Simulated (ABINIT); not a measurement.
# Ag3SI (R3): a self-consistent loop beyond G0W0, cycle by cycle, part 3 of 3

Wanted: G0W0 and self-consistent gaps of Ag3SI (R3), with the cost of the cycles.

ABINIT 10.8.3; LDA and many-body steps on it, plane waves. Known limits of the many-body steps: not at the basis limit; mesh may overstate the screening; d shell near the gap, gap tends to lie low; no spin-orbit coupling; coarse k mesh.

So far. Step 11 (evGW, cycle 1): Against G0W0 in ABINIT (2×2×2 mesh, 175 bands, screening to 130.6 eV, Godby-Needs plasmon pole), the gap moves by +0.201 eV. Step 14 (evGW, cycle 2): Against the cycle before, the gap moves by +0.012 eV.

## (15) Screening, 2×2×2 mesh, 175 bands, screening to 130.6 eV

This step: RPA screening on LDA, plane waves, norm-conserving pseudopotentials.

The input, run.abi:

```
acell 3*1.0 Angstrom
rprim 
  3.441686693909 1.987058739195 2.810125418200
  -3.441686693909 1.987058739195 2.810125418200
  0.000000000000 -3.974117478390 2.810125418200
ntypat 3
znucl 47 16 53
natom 5
typat 1 1 1 2 3
xred 
  0.530000000000 0.889500000000 0.017500000000
  0.017500000000 0.530000000000 0.889500000000
  0.889500000000 0.017500000000 0.530000000000
  0.031900000000 0.031900000000 0.031900000000
  0.500000000000 0.500000000000 0.500000000000
pp_dirpath "pseudos"
pseudos "Ag.upf, S.upf, I.upf"
ecut 39
ngkpt 2 2 2
nshiftk 1
shiftk 0 0 0
kptopt 1
chksymbreak 0
istwfk *1
occopt 1
irdwfk 1
optdriver 3
nband 175
ecuteps 4.8
inclvkb 2
awtr 1
symchi 1
gwcalctyp 10
mbpt_sciss 1.031 eV
nqptdm 1
qptdm 
  0 0 0
indata_prefix "in"
outdata_prefix "out"
tmpdata_prefix "tmp"
```

Command:

```
$ OMP_NUM_THREADS=1 mpirun -n 4 abinit run.abi > log
```

Numbers of over 12 decimals in the logs are rounded to 6 here.

Log:

```text
.Version 10.8.3 of ABINIT. v10.8.2 released Aug 2026.

 Symmetries : space group R3 (#146); Bravais hR (rhombohedral)
[... echo of the input left out ...]
== DATASET  1 ==================================================================
-   mpi_nproc: 4, omp_nthreads: 1 (-1 if OMP is not activated)

--- !DatasetInfo
iteration_state: {dtset: 1, }
dimensions: {natom: 5, nkpt: 4, mband: 175, nsppol: 1, nspinor: 1, nspden: 1, mpw: 9104, }
cutoff_energies: {ecut:  39.0, pawecutdg:  -1.0, }
[...]
[... chi0 elements left out ...]
 For q-point:  0.000010 0.000020 0.000030
  dielectric constant =  17.4353
  dielectric constant without local fields =  18.5469

  Average fulfillment of the sum rule on Im[epsilon] for q-point    1 :     57.87  [%]
[... wings left out ...]
== END DATASET(S) ==============================================================
================================================================================

 -outvars: echo values of variables after computation  --------
           etotal      0.0000000000E+00
            nband         175
             nkpt           4
          spgroup         146
 [... the other variables as echoed above ...]

 Calculation completed.
```

It took 39 s on 4 MPI ranks of Arm Neoverse V1, shared host; peak memory 1.4 GiB; 2.6 min of CPU time.

Numbers from this step:

```yaml
eps_infinity_with_local_fields_on_this_mesh_along_the_program_s_q_direction: 17.44
the_same_without_local_fields: 18.55
plasma_frequency: 28.93 eV
plane_waves_in_the_screening_matrix: 389
```

This screening uses the functional's bands under a rigid shift, the mean opening of the cycle before.

## (16) Screening, 2×2×2 mesh, 175 bands, screening to 130.6 eV

This step: RPA screening on LDA from quasiparticle energies, plane waves, norm-conserving pseudopotentials.

Changes to run.abi since step 15:

```diff
@@ -32,7 +32,9 @@
 symchi 1
+irdqps 1
 gwcalctyp 10
-mbpt_sciss 1.031 eV
-nqptdm 1
+nqptdm 3
 qptdm 
-  0 0 0
+  0.5000000000 0.0000000000 0.0000000000
+  0.5000000000 0.5000000000 0.0000000000
+  0.5000000000 0.5000000000 0.5000000000
 indata_prefix "in"
```

The input, mrgscr.stdin:

```
2
merged
q0_SCR
out_SCR
1
```

Command:

```
$ OMP_NUM_THREADS=1 mpirun -n 4 abinit run.abi > log; mrgscr < mrgscr.stdin
```

Log:

```text
.Version 10.8.3 of ABINIT. v10.8.2 released Aug 2026.

 Symmetries : space group R3 (#146); Bravais hR (rhombohedral)
[... echo of the input left out ...]
== DATASET  1 ==================================================================
-   mpi_nproc: 4, omp_nthreads: 1 (-1 if OMP is not activated)

--- !DatasetInfo
iteration_state: {dtset: 1, }
dimensions: {natom: 5, nkpt: 4, mband: 175, nsppol: 1, nspinor: 1, nspden: 1, mpw: 9104, }
cutoff_energies: {ecut:  39.0, pawecutdg:  -1.0, }
[...]
q-point number  1        q = ( 0.500000, 0.000000, 0.000000) [r.l.u.]
--------------------------------------------------------------------------------
[... chi0 elements left out ...]
  Average fulfillment of the sum rule on Im[epsilon] for q-point    2 :     64.66  [%]

--------------------------------------------------------------------------------
  q-point number  2        q = ( 0.500000, 0.500000, 0.000000) [r.l.u.]
--------------------------------------------------------------------------------
[... chi0 elements left out ...]
  Average fulfillment of the sum rule on Im[epsilon] for q-point    3 :     62.20  [%]

 [... 1 further q-points ...]
```

It took 25 s on 4 MPI ranks; peak memory 1.2 GiB.

Numbers from this step:

```
plasma frequency                    : 28.93 eV
plane waves in the screening matrix : 389
```

This screening reads the quasiparticle levels of the cycle before.

## (17) evGW, cycle 3

This step: evGW on LDA, plane waves, norm-conserving pseudopotentials.

Changes to run.abi since step 16:

```diff
@@ -26,12 +26,10 @@
 irdwfk 1
-optdriver 3
+optdriver 4
 nband 175
-ecuteps 4.8
-inclvkb 2
-awtr 1
-symchi 1
-irdqps 1
 gwcalctyp 10
-nqptdm 3
-qptdm 
+ecutsigx 39
+symsigma 1
+nkptgw 4
+kptgw 
+  0.0000000000 0.0000000000 0.0000000000
   0.5000000000 0.0000000000 0.0000000000
@@ -39,2 +37,11 @@
   0.5000000000 0.5000000000 0.5000000000
+bdgw 
+  15 47
+  15 47
+  15 47
+  15 47
+ecuteps 4.8
+irdscr 1
+ppmodel 1
+irdqps 1
 indata_prefix "in"
```

Command:

```
$ OMP_NUM_THREADS=1 mpirun -n 4 abinit run.abi > log
```

Log:

```text
.Version 10.8.3 of ABINIT. v10.8.2 released Aug 2026.

 Symmetries : space group R3 (#146); Bravais hR (rhombohedral)
[... echo of the input left out ...]
== DATASET  1 ==================================================================
-   mpi_nproc: 4, omp_nthreads: 1 (-1 if OMP is not activated)

--- !DatasetInfo
iteration_state: {dtset: 1, }
dimensions: {natom: 5, nkpt: 4, mband: 175, nsppol: 1, nspinor: 1, nspden: 1, mpw: 9104, }
cutoff_energies: {ecut:  39.0, pawecutdg:  -1.0, }
[...]
.  kptgw no:  2; Maximum DeltaE = (  -0.002   0.000) for band index:  2
.  kptgw no:  3; Maximum DeltaE = (  -0.002   0.000) for band index: 28
.  kptgw no:  4; Maximum DeltaE = (  -0.003   0.000) for band index: 27

== END DATASET(S) ==============================================================
================================================================================

 -outvars: echo values of variables after computation  --------
           etotal      0.0000000000E+00
            nband         175
             nkpt           4
          spgroup         146
 [... the other variables as echoed above ...]

 Calculation completed.
```

It took 4.5 min on 4 MPI ranks; peak memory 2.4 GiB.

This step gave:

| Property | Result |
| --- | --- |
| quasiparticle gap on the mesh | 1.382 eV |
| gap of the density functional on the mesh | 0.5200 eV |
| k of the valence top | 0.5, 0.5, 0 |
| k of the conduction bottom | 0, 0, 0 |
| least direct quasiparticle gap on the computed points | 1.848 eV |

Against the cycle before, the gap moves by +0.003 eV.

## (18) Side by side

Times are wall times on 4 MPI ranks of Arm Neoverse V1, shared host, good to a factor of about two. A run's time includes the screening step that it read.

```tsv
run	mesh	bands	screening cutoff (eV)	DFT gap (eV)	gap on the mesh (eV)	direct (eV)	ε∞ used	time
G0W0	2×2×2	175	130.6	0.520	1.166	1.607	27.33	81 s
evGW0, cycle 1	2×2×2	175	130.6	0.520	1.333	1.789	27.33	5.5 min
evGW0, cycle 2	2×2×2	175	130.6	0.520	1.238	1.688	27.33	5.5 min
evGW0, cycle 3	2×2×2	175	130.6	0.520	1.250	1.701	27.33	5.5 min
evGW0, cycle 4	2×2×2	175	130.6	0.520	1.249	1.699	27.33	5.5 min
evGW, cycle 1	2×2×2	175	130.6	0.520	1.367	1.831	18.51	5.6 min
evGW, cycle 2	2×2×2	175	130.6	0.520	1.379	1.845	17.55	5.6 min
evGW, cycle 3	2×2×2	175	130.6	0.520	1.382	1.848	17.44	5.6 min
```

## (19) Results

| Item | Value |
| --- | --- |
| G0W0 | 1.166 eV |
| evGW0, cycle 1 | 1.333 eV |
| evGW0, cycle 2 | 1.238 eV |
| evGW0, cycle 3 | 1.250 eV |
| evGW0, cycle 4 | 1.249 eV |
| evGW, cycle 1 | 1.367 eV |
| evGW, cycle 2 | 1.379 eV |
| evGW, cycle 3 | 1.382 eV |
| known limits | not at the basis limit; mesh may overstate the screening; d shell near the gap, gap tends to lie low; no spin-orbit coupling; coarse k mesh |

In words: Only the bands that the input lists are updated; the others, empty or deep, keep the functional's energies or take a rigid shift. The evGW loop starts from the last levels of evGW0, so its cycles and time come on top of those. evGW0 ends at 1.25 eV, +0.08 eV from G0W0, after 4 cycles that took 18 min beside the first screening; the last moved the gap by 0.001 eV. evGW ends at 1.38 eV, +0.22 eV from G0W0, after 3 cycles that took 17 min beside the first screening; the last moved the gap by 0.003 eV. The first cycle of evGW0 takes the full correction, without the factor Z, so it overshoots the one-shot value. Bands and cutoff are finite, so the gap is not at the basis limit. The miss can reach some tenths of an eV and take either sign; the mesh is an error of its own. The 2×2×2 mesh is coarse for this cell, which bears on the long-range parts of exchange and screening. For the LDA start: The RPA ε∞ on this mesh reaches over 25; with a narrow direct gap a coarse mesh can overstate it, and the correction is then too small. In the updated screening the q = 0 part is built from Kohn-Sham bands under a rigid shift, the other q from the quasiparticle levels. A d shell, filled or nearly so, lies near the gap. One-shot GW converges very slowly in bands there, not always from below, and on a semilocal start the gap tends to come out low; starts rich in exact exchange can overshoot instead. The many-body steps are scalar-relativistic: spin-orbit coupling is not in them.

[Paths, hosts, dates, memory and timing lines, banners, echoed tables and standing remarks are left out of the program output.]

[Logs are printed without paths, hosts, clocks, repeated set-up lines and the standing remarks that a program may print on its own settings, such as how far it seeks lower states.]

[Runs of the session that timed out or met a known fault of the program may be left out.]

[Hosts, paths, dates, database ids (printed as entryN), source tags and the programs' standing remarks are cut or masked in the printed files.]

[G0W0 gaps are taken among the corrected bands and points alone; a level outside them can change the order at an edge.]

[Where the unnamed code stands beside ABINIT at settings called matched, ABINIT's density can come from a denser mesh and the files from another edition; pairs whose starting gaps differed by over 0.03 eV were left out, so agreement reads better than it is.]
